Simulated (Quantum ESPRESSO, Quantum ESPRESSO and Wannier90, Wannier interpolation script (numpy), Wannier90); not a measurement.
# Fe: cost and accuracy of the Hall conductivities

Aim: repeat the whole chain for Fe with tighter settings, and see what each step buys.

Program: Quantum ESPRESSO and Wannier90. Level of theory: PBE, plane waves, spinors with spin–orbit coupling; Wannier interpolation. Results are calculated unless marked as measured.

**What experiment says.** Anomalous Hall conductivity: 1032 S/cm (counted along the magnetisation); bulk iron, as quoted in X. Wang, D. Vanderbilt, J. R. Yates and I. Souza, arXiv:0708.0858 (2007), Table II.

Report form: the programs' logs are mostly left out.

The database entry behind the starting cell differs from later determinations by our own check (an axis about 0.7 % long against later determinations), so it need not match the best structure at ambient conditions.

### Step 1. The starting structure

The structure is cubic, space group Im-3m (No. 229). The conventional cell has a = 2.886 Å, b = 2.886 Å, c = 2.886 Å, α = 90.00°, β = 90.00°, γ = 90.00°. Fe has 8 Fe at 2.50 Å nearest.

The cell is taken from the Crystallography Open Database. 

### Step 2. The state with spin–orbit coupling, Quantum ESPRESSO

Without spin–orbit coupling the anomalous Hall conductivity of a collinear magnet vanishes, so the run uses two-component states. It also sets the energy scale for the windows of the Wannier step. With the coupling on, the direction of the moments lowers the symmetry and decides which components may be finite.

Starting order: parallel moments, majority spin along (0.00, 0.00, 1.00).

Contents of scf.in:

```
&control
  calculation = 'scf', prefix = 'w', outdir = './tmp', pseudo_dir = './pseudo'
/
&system
  ibrav = 0, nat = 1, ntyp = 1
  ecutwfc = 68
  occupations = 'smearing', smearing = 'fd', degauss = 0.003675
  nbnd = 29
  noncolin = .true., lspinorb = .true.
  starting_magnetization(1) = 0.262, angle1(1) = 0.0000, angle2(1) = 0.0000
/
&electrons
  conv_thr = 1e-09, mixing_beta = 0.4, mixing_mode = 'plain', electron_maxstep = 100
/
CELL_PARAMETERS angstrom
 -1.44300000 1.44300000 1.44300000
 1.44300000 -1.44300000 1.44300000
 1.44300000 1.44300000 -1.44300000
ATOMIC_SPECIES
 Fe 1.0 Fe.upf
ATOMIC_POSITIONS crystal
 Fe 0.00000000 0.00000000 0.00000000
K_POINTS automatic
 8 8 8 0 0 0
```

On the command line:

```console
> OMP_NUM_THREADS=1 mpirun -n 4 pw.x -nk 4 -in scf.in > scf.out
```

Run time: 10 s. Hardware: 4 MPI ranks of Arm Neoverse V2, shared host.

Numbers from this step:

```
Fermi energy           : 17.27 eV
magnetization          : 0, 0, 2.47 μB
absolute magnetization : 2.64 μB
```

The run ends ferromagnetic, in the typed pattern.

### Step 3. Non-self-consistent run

This interface needs every point of a uniform mesh, without symmetry, and many empty states for the outer window.

Contents of nscf.in:

```
&control
  calculation = 'nscf', prefix = 'w', outdir = './tmp', pseudo_dir = './pseudo', verbosity = 'low'
/
&system
  ibrav = 0, nat = 1, ntyp = 1
  ecutwfc = 68
  occupations = 'smearing', smearing = 'fd', degauss = 0.003675
  nbnd = 46
  noncolin = .true., lspinorb = .true.
  starting_magnetization(1) = 0.262, angle1(1) = 0.0000, angle2(1) = 0.0000
  nosym = .true., noinv = .true.
/
&electrons
  conv_thr = 1e-09, mixing_beta = 0.4, mixing_mode = 'plain', electron_maxstep = 100, diago_full_acc = .true.
/
CELL_PARAMETERS angstrom
 -1.44300000 1.44300000 1.44300000
 1.44300000 -1.44300000 1.44300000
 1.44300000 1.44300000 -1.44300000
ATOMIC_SPECIES
 Fe 1.0 Fe.upf
ATOMIC_POSITIONS crystal
 Fe 0.00000000 0.00000000 0.00000000
K_POINTS crystal
125
 0.0000000000 0.0000000000 0.0000000000 0.00800000
 0.0000000000 0.0000000000 0.2000000000 0.00800000
 0.0000000000 0.0000000000 0.4000000000 0.00800000
 ... (the rest of the uniform mesh)
```

On the command line:

```console
> OMP_NUM_THREADS=1 mpirun -n 4 pw.x -nk 4 -in nscf.in > nscf.out
```

It took 18 s on 4 MPI ranks; 73 s of CPU time.

### Step 4. Overlaps, projections and spin matrices

Overlaps between neighbouring points give spreads and the position operator; the spin matrices serve the spin current.

Contents of pw2wan.in:

```
&inputpp
  outdir = './tmp', prefix = 'w', seedname = 'w'
  write_mmn = .true., write_amn = .true., write_spn = .true., spn_formatted = .true.
/
```

On the command line:

```console
> OMP_NUM_THREADS=1 mpirun -n 4 pw2wannier90.x -in pw2wan.in > pw2wannier90.out
```

Wall time 9.4 s (4 MPI ranks); 37 s of CPU time.

### Step 5. Wannier90

The subspace is chosen for smoothness across the zone with the frozen states kept; with no localisation steps the functions are the projections of the trial orbitals on that subspace.

Contents of w.win:

```
num_wann = 18
num_bands = 38
exclude_bands = 1-8
dis_win_max = 67.35
dis_froz_max = 19.27
dis_num_iter = 40
dis_conv_tol = 1e-7
dis_mix_ratio = 0.8
num_iter = 0
conv_tol = 1e-6
conv_window = 4
num_print_cycles = 50
guiding_centres = true
spinors = true
spn_formatted = true
write_u_matrices = true
begin projections
f=0.000000,0.000000,0.000000:s;p;d
end projections
begin unit_cell_cart
ang
 -1.44300000 1.44300000 1.44300000
 1.44300000 -1.44300000 1.44300000
 1.44300000 1.44300000 -1.44300000
end unit_cell_cart
begin atoms_frac
Fe 0.00000000 0.00000000 0.00000000
end atoms_frac
mp_grid = 5 5 5
begin kpoints
 0.0000000000 0.0000000000 0.0000000000
 0.0000000000 0.0000000000 0.2000000000
 0.0000000000 0.0000000000 0.4000000000
 ... (the rest of the uniform mesh)
end kpoints
```

On the command line:

```console
> OMP_NUM_THREADS=1 mpirun -n 4 wannier90.x w > wannier90.out
```

Wannier90's subspace iteration was stopped at its cap, which is common practice; the check of the interpolation is the first test of the model.

Read from the output:

```
gauge-invariant spread : 9.620 Å²
diagonal spread        : 1.03e-5 Å²
off-diagonal spread    : 7.691 Å²
total spread           : 17.31 Å²
```

Interpolated by postw90 (geninterp) along a path through the zone, the model misses the run's bands near the Fermi energy by 40 meV r.m.s. (315 meV at most).

### Step 6. Sums over the zone

Now the model is summed over the zone. Several meshes show the convergence; the finer ones use the symmetry of the state to skip equivalent points.

A script takes Wannier90's subspace and gauge as they are, with no iterations of its own, and reads the exact spin matrices. Pairs of states closer than 0.02 eV are damped in the spin and orbital sums (the key broadening serves the optics alone). Meshes are rounded to multiples of the Wannier mesh, and the results are averaged over the point group, which imposes its zeros and equalities. Vectors are given as (σ_yz, σ_zx, σ_xy). The axis is that of the majority spin, which the programs print as a positive magnetization (up less down electrons); the magnetic moment of electrons points against their spin, so papers that count along it give the other sign.

Contents of berry.in:

```
seed = w
model = wannier90
reduce_mesh = true
fermi_energy = 17.26610
temperature = 300
threads = 4
electrons = 8
moments = -0.000 0.000 2.549
meshes = 50 50 50  105 105 105  155 155 155
outer_window = 8.98 67.35
frozen_window = 8.98 19.27
broadening = 0.2
plane = -0.5 -0.5 -0.0  1 0 0  0 1 0
plane_points = 61
node_window = 0.2
node_mesh = 14
```

On the command line:

```console
> python berry.py berry.in
```

It took 65 s on 4 threads; peak memory 0.22 GiB; 4.1 min of CPU time.

The model follows the run's bands within 1.5 eV of the Fermi energy to 40 meV r.m.s. and 315 meV at worst, inside the 50 and 400 meV that were set as limits.

On the meshes from coarse to fine the Hall conductivity along the spin axis at 300 K reads -495, -517 and -586 S/cm. The last step changes it by about 12 %, so the sum is not converged.

On the meshes from coarse to fine the spin Hall component z:xy at 300 K reads 42, 45 and 48 (hbar/e) S/cm. The last step changes it by about 8 %, in the same direction as the step before and not much less, so it is still drifting.

T = 300 K, mesh [155, 155, 155]. The anomalous Hall conductivity, xy by shift of the Fermi energy, zero at the neutral filling:

| shift of the Fermi energy (eV) | anomalous Hall conductivity, xy (S/cm) |
| --- | --- |
| -1.50 | 116 |
| -1.40 | 121 |
| -1.35 | 160 |
| -1.25 | -340 |
| -1.20 | -988 |
| -1.10 | -1556 |
| -1.00 | -1180 |
| -0.95 | -50.7 |
| -0.85 | 472 |
| -0.75 | 362 |
| -0.70 | 212 |
| -0.60 | -111 |
| -0.55 | 81 |
| -0.45 | -51.9 |
| -0.35 | -346 |
| -0.30 | -406 |
| -0.20 | -504 |
| -0.10 | -498 |
| -0.05 | -518 |
| 0.00 | -586 |
| 0.05 | -632 |
| 0.10 | -608 |
| 0.20 | -515 |
| 0.30 | -590 |
| 0.35 | -492 |
| 0.45 | -438 |
| 0.55 | -397 |
| 0.60 | -382 |
| 0.70 | -356 |
| 0.75 | -355 |
| 0.85 | -360 |
| 0.95 | -360 |
| 1.00 | -365 |
| 1.10 | -350 |
| 1.20 | -349 |
| 1.25 | -356 |
| 1.35 | -359 |
| 1.40 | -362 |
| 1.50 | -368 |

T = 300 K, mesh [155, 155, 155]. Spin Hall conductivity, z:xy against shift of the Fermi energy, zero at the neutral filling:

shift of the Fermi energy (eV), spin Hall conductivity, z:xy ((hbar/e) S/cm) and a bar from the least value:
```
    -1.50       -199 
    -1.40       -151 #
    -1.30       -106 ###
    -1.20        -55 ####
    -1.10        396 #################
    -1.00        828 ##############################
    -0.90        382 #################
    -0.80        160 ##########
    -0.65       -105 ###
    -0.55        -36 #####
    -0.45         20 ######
    -0.35        156 ##########
    -0.25        202 ############
    -0.15        207 ############
    -0.05        123 #########
     0.00         48 #######
     0.05        -56 ####
     0.15       -138 ##
     0.25       -135 ##
     0.35       -153 #
     0.45       -149 #
     0.55       -140 ##
     0.65       -131 ##
     0.80       -120 ##
     0.90       -110 ###
     1.00        -96 ###
     1.10        -78 ####
     1.20        -59 ####
     1.30        -42 #####
     1.40        -26 #####
     1.50         -8 ######
```

### Step 7. SCF on spinors, Quantum ESPRESSO

The chain is run anew with the cutoff, the self-consistent mesh, the Wannier mesh and the top of the frozen window raised together, so their effects aren't told apart.

Starting order: parallel moments, majority spin along (0.00, 0.00, 1.00).

scf.in, as its differences from that of step 2:

```diff
@@ -5,3 +5,3 @@
   ibrav = 0, nat = 1, ntyp = 1
-  ecutwfc = 68
+  ecutwfc = 77
   occupations = 'smearing', smearing = 'fd', degauss = 0.003675
@@ -23,2 +23,2 @@
 K_POINTS automatic
- 8 8 8 0 0 0
+ 10 10 10 0 0 0
```

On the command line:

```console
> OMP_NUM_THREADS=1 mpirun -n 4 pw.x -nk 4 -in scf.in > scf.out
```

The job ended after 29 s (4 MPI ranks; 1.9 min of CPU time).

Read from the output:

```
Fermi energy           : 17.27 eV
magnetization          : 0, 0, 2.32 μB
absolute magnetization : 2.5 μB
```

The run ends ferromagnetic, in the typed pattern.

Against the run before, the free energy moves by -389 meV an atom.

### Step 8. Wannier90

Wannier90 is run for this member, with no localisation steps.

w.win, as its differences from that of step 5:

```diff
@@ -3,4 +3,4 @@
 exclude_bands = 1-8
-dis_win_max = 67.35
-dis_froz_max = 19.27
+dis_win_max = 67.33
+dis_froz_max = 20.27
 dis_num_iter = 40
@@ -28,7 +28,7 @@
 end atoms_frac
-mp_grid = 5 5 5
+mp_grid = 7 7 7
 begin kpoints
  0.0000000000 0.0000000000 0.0000000000
- 0.0000000000 0.0000000000 0.2000000000
- 0.0000000000 0.0000000000 0.4000000000
+ 0.0000000000 0.0000000000 0.1428571429
+ 0.0000000000 0.0000000000 0.2857142857
  ... (the rest of the uniform mesh)
```

On the command line:

```console
> OMP_NUM_THREADS=1 mpirun -n 4 wannier90.x w > wannier90.out
```

Wannier90's subspace iteration was stopped at its cap, which is common practice; the check of the interpolation is the first test of the model.

Numbers from this step:

| Property | Result |
| --- | --- |
| gauge-invariant spread | 10.09 Å² |
| diagonal spread | 6.32e-5 Å² |
| off-diagonal spread | 8.282 Å² |
| total spread | 18.37 Å² |

Interpolated by postw90 (geninterp) along a path through the zone, the model misses the run's bands near the Fermi energy by 6.8 meV r.m.s. (54 meV at most).

### Step 9. Interpolation on dense meshes

The same sums are made on Wannier90's model.

Contents of berry.in:

```
seed = w
model = wannier90
reduce_mesh = true
fermi_energy = 17.27073
temperature = 300
threads = 4
electrons = 8
moments = -0.000 -0.000 2.402
meshes = 49 49 49  105 105 105  154 154 154
outer_window = 8.99 67.33
frozen_window = 8.99 20.27
broadening = 0.2
plane = -0.5 -0.5 -0.0  1 0 0  0 1 0
plane_points = 61
node_window = 0.2
node_mesh = 14
```

On the command line:

```console
> python berry.py berry.in
```

It took 72 s on 4 threads; peak memory 0.5 GiB.

Counting electrons on the dense mesh moves the Fermi energy by -21 meV from the typed one; the mesh and smearing of the self-consistent run and the miss of the model all enter. All sums of the script use the moved value.

The model follows the run's bands within 1.5 eV of the Fermi energy to 6.8 meV r.m.s. and 54 meV at worst, inside the 50 and 400 meV that were set as limits.

On the meshes from coarse to fine the Hall conductivity along the spin axis at 300 K reads -836, -794 and -795 S/cm. The last step changes it by under 1 %, so at the Fermi energy the sum has settled for this model.

On the meshes from coarse to fine the spin Hall component z:xy at 300 K reads 37, 23 and 24 (hbar/e) S/cm. The value is small, and the last step changes it by about 1.

### Step 10. SCF on spinors, Quantum ESPRESSO

Starting order: parallel moments, majority spin along (0.00, 0.00, 1.00).

scf.in, as its differences from that of step 7:

```diff
@@ -5,3 +5,3 @@
   ibrav = 0, nat = 1, ntyp = 1
-  ecutwfc = 77
+  ecutwfc = 90
   occupations = 'smearing', smearing = 'fd', degauss = 0.003675
@@ -23,2 +23,2 @@
 K_POINTS automatic
- 10 10 10 0 0 0
+ 13 13 13 0 0 0
```

On the command line:

```console
> OMP_NUM_THREADS=1 mpirun -n 4 pw.x -nk 4 -in scf.in > scf.out
```

The job ended after 55 s (4 MPI ranks; 3.6 min of CPU time).

This step gave:

| Item | Value |
| --- | --- |
| Fermi energy | 17.28 eV |
| magnetization | 0, 0, 2.46 μB |
| absolute magnetization | 2.62 μB |

The run ends ferromagnetic, in the typed pattern.

Against the run before, the free energy moves by -51 meV an atom.

### Step 11. Wannier90

w.win, as its differences from that of step 8:

```diff
@@ -3,4 +3,4 @@
 exclude_bands = 1-8
-dis_win_max = 67.33
-dis_froz_max = 20.27
+dis_win_max = 65.5
+dis_froz_max = 21.28
 dis_num_iter = 40
@@ -28,7 +28,7 @@
 end atoms_frac
-mp_grid = 7 7 7
+mp_grid = 8 8 8
 begin kpoints
  0.0000000000 0.0000000000 0.0000000000
- 0.0000000000 0.0000000000 0.1428571429
- 0.0000000000 0.0000000000 0.2857142857
+ 0.0000000000 0.0000000000 0.1250000000
+ 0.0000000000 0.0000000000 0.2500000000
  ... (the rest of the uniform mesh)
```

On the command line:

```console
> OMP_NUM_THREADS=1 mpirun -n 4 wannier90.x w > wannier90.out
```

Wannier90's subspace iteration was stopped at its cap, which is common practice; the check of the interpolation is the first test of the model.

Read from the output:

| Item | Value |
| --- | --- |
| gauge-invariant spread | 10.49 Å² |
| diagonal spread | 7.72e-6 Å² |
| off-diagonal spread | 8.664 Å² |
| total spread | 19.16 Å² |

Interpolated by postw90 (geninterp) along a path through the zone, the model misses the run's bands near the Fermi energy by 2.8 meV r.m.s. (21 meV at most).

### Step 12. Sums over the zone

Contents of berry.in:

```
seed = w
model = wannier90
reduce_mesh = true
fermi_energy = 17.28484
temperature = 300
threads = 4
electrons = 8
moments = 0.000 0.000 2.529
meshes = 48 48 48  104 104 104  152 152 152
outer_window = 8.97 65.5
frozen_window = 8.97 21.28
broadening = 0.2
plane = -0.5 -0.5 -0.0  1 0 0  0 1 0
plane_points = 61
node_window = 0.2
node_mesh = 14
```

On the command line:

```console
> python berry.py berry.in
```

It took 76 s on 4 threads; peak memory 0.71 GiB.

The model follows the run's bands within 1.5 eV of the Fermi energy to 2.8 meV r.m.s. and 21 meV at worst, inside the 50 and 400 meV that were set as limits.

On the meshes from coarse to fine the Hall conductivity along the spin axis at 300 K reads -539, -661 and -627 S/cm. The last step changes it by about 5 %.

On the meshes from coarse to fine the spin Hall component z:xy at 300 K reads 28, 65 and 45 (hbar/e) S/cm. The last step changes it by about 45 %, so the sum is not converged.

### Step 13. Side by side

| run | Hall conductivity along the spin axis (S/cm) | spin Hall conductivity ((hbar/e) S/cm) | miss along the path near the Fermi energy, r.m.s. (eV) |
| --- | --- | --- | --- |
| 925.2 eV, SCF 8×8×8, Wannier 5×5×5 | -586 | 48 | 0.04 |
| 1047.6 eV, SCF 10×10×10, Wannier 7×7×7 | -795 | 24 | 0.0068 |
| 1224.5 eV, SCF 13×13×13, Wannier 8×8×8 | -627 | 45 | 0.0028 |

The runs together. Table of anomalous Hall conductivity by shift of the Fermi energy, zero at the neutral filling:

| shift of the Fermi energy (eV) | 925.2 eV, SCF 8×8×8, Wannier 5×5×5 (S/cm) | 1047.6 eV, SCF 10×10×10, Wannier 7×7×7 (S/cm) | 1224.5 eV, SCF 13×13×13, Wannier 8×8×8 (S/cm) |
| --- | --- | --- | --- |
| -1.50 | 116 | 126 | 94.6 |
| -1.40 | 121 | 284 | 148 |
| -1.35 | 160 | 360 | 129 |
| -1.25 | -340 | -22.2 | -381 |
| -1.20 | -988 | -642 | -941 |
| -1.10 | -1556 | -1040 | -1386 |
| -1.00 | -1180 | -1649 | -1324 |
| -0.95 | -50.7 | -1224 | -278 |
| -0.85 | 472 | 238 | 421 |
| -0.75 | 362 | 515 | 458 |
| -0.70 | 212 | 339 | 336 |
| -0.60 | -111 | 176 | -58.2 |
| -0.55 | 81 | 219 | 88.6 |
| -0.45 | -51.9 | -39.2 | 101 |
| -0.35 | -346 | -280 | -267 |
| -0.30 | -406 | -321 | -378 |
| -0.20 | -504 | -452 | -517 |
| -0.10 | -498 | -674 | -534 |
| -0.05 | -518 | -793 | -551 |
| 0.00 | -586 | -795 | -627 |
| 0.05 | -632 | -720 | -693 |
| 0.10 | -608 | -691 | -639 |
| 0.20 | -515 | -556 | -475 |
| 0.30 | -590 | -471 | -465 |
| 0.35 | -492 | -440 | -455 |
| 0.45 | -438 | -401 | -422 |
| 0.55 | -397 | -375 | -386 |
| 0.60 | -382 | -371 | -367 |
| 0.70 | -356 | -365 | -356 |
| 0.75 | -355 | -362 | -355 |
| 0.85 | -360 | -360 | -347 |
| 0.95 | -360 | -340 | -336 |
| 1.00 | -365 | -339 | -341 |
| 1.10 | -350 | -338 | -326 |
| 1.20 | -349 | -339 | -319 |
| 1.25 | -356 | -352 | -325 |
| 1.35 | -359 | -384 | -339 |
| 1.40 | -362 | -388 | -350 |
| 1.50 | -368 | -399 | -378 |

### Step 14. What came out

| Quantity | Value |
| --- | --- |
| Hall conductivity along the spin axis, 925.2 eV, SCF 8×8×8, Wannier 5×5×5 | -586 S/cm, in doubt |
| Hall conductivity along the spin axis, 1047.6 eV, SCF 10×10×10, Wannier 7×7×7 | -795 S/cm |
| Hall conductivity along the spin axis, 1224.5 eV, SCF 13×13×13, Wannier 8×8×8 | -627 S/cm |

From the first to the last of the runs compared the Hall conductivity along the spin axis goes from -586 to -627 S/cm; the last two still differ by 168, so even the tightest is not shown to be converged. In doubt for 925.2 eV, SCF 8×8×8, Wannier 5×5×5: the Hall value (not converged in the mesh) and the spin Hall value (on the coarsest mesh the averaging over the point group removed a part that isn't small against it). In doubt for 1047.6 eV, SCF 10×10×10, Wannier 7×7×7: the spin Hall value (on the coarsest mesh the averaging over the point group removed a part that isn't small against it). In doubt for 1224.5 eV, SCF 13×13×13, Wannier 8×8×8: the spin Hall value (not converged in the mesh; on the coarsest mesh the averaging over the point group removed a part that isn't small against it). The spin Hall value goes 48? → 24? → 45? (? marks a value in doubt). The non-self-consistent and interface steps are shown for the first run alone. The net moment goes 2.47 → 2.32 → 2.46 μB, and the miss along the path 40 → 6.8 → 2.8 meV. Only the intrinsic part is computed; wherever there are carriers, scattering adds side-jump and skew parts of either sign. The typed magnetic state was kept.

Computed beside measured (counted along the magnetisation):

| run | computed (S/cm) | measured | ratio |
| --- | --- | --- | --- |
| 925.2 eV, SCF 8×8×8, Wannier 5×5×5 | 586 | 1032 | 0.57 |
| 1047.6 eV, SCF 10×10×10, Wannier 7×7×7 | 795 | 1032 | 0.77 |
| 1224.5 eV, SCF 13×13×13, Wannier 8×8×8 | 627 | 1032 | 0.61 |

**Verdict.** The last run gives 0.61 of the measured value, the right size but not more. The cited paper computes 753 S/cm itself, close to the value here, so the miss is not peculiar to this run. The direction of the moments in the measurement isn't matched here. Measured values hold side-jump and skew-scattering parts, disorder and temperature, and differ between samples; the intrinsic part is sensitive to where the functional puts states near the Fermi energy.

[Logs and program files are shortened in this print: banners, set-up blocks, solver, clock and traceback lines can be left out without a mark of their own.]

[Logs are printed without paths, hosts, clocks, repeated set-up lines and the standing remarks that a program may print on its own settings, such as how far it seeks lower states.]

[Hosts, paths, dates, database ids (printed as entryN), source tags and the programs' standing remarks are cut or masked in the printed files.]

[Where a cell is said to come from a database of computed structures, the database is the Materials Project.]

[Lattice constants of own cells that a recipe calls measured were typed without a cited source.]

[This study's Quantum ESPRESSO runs used version 7.5.]
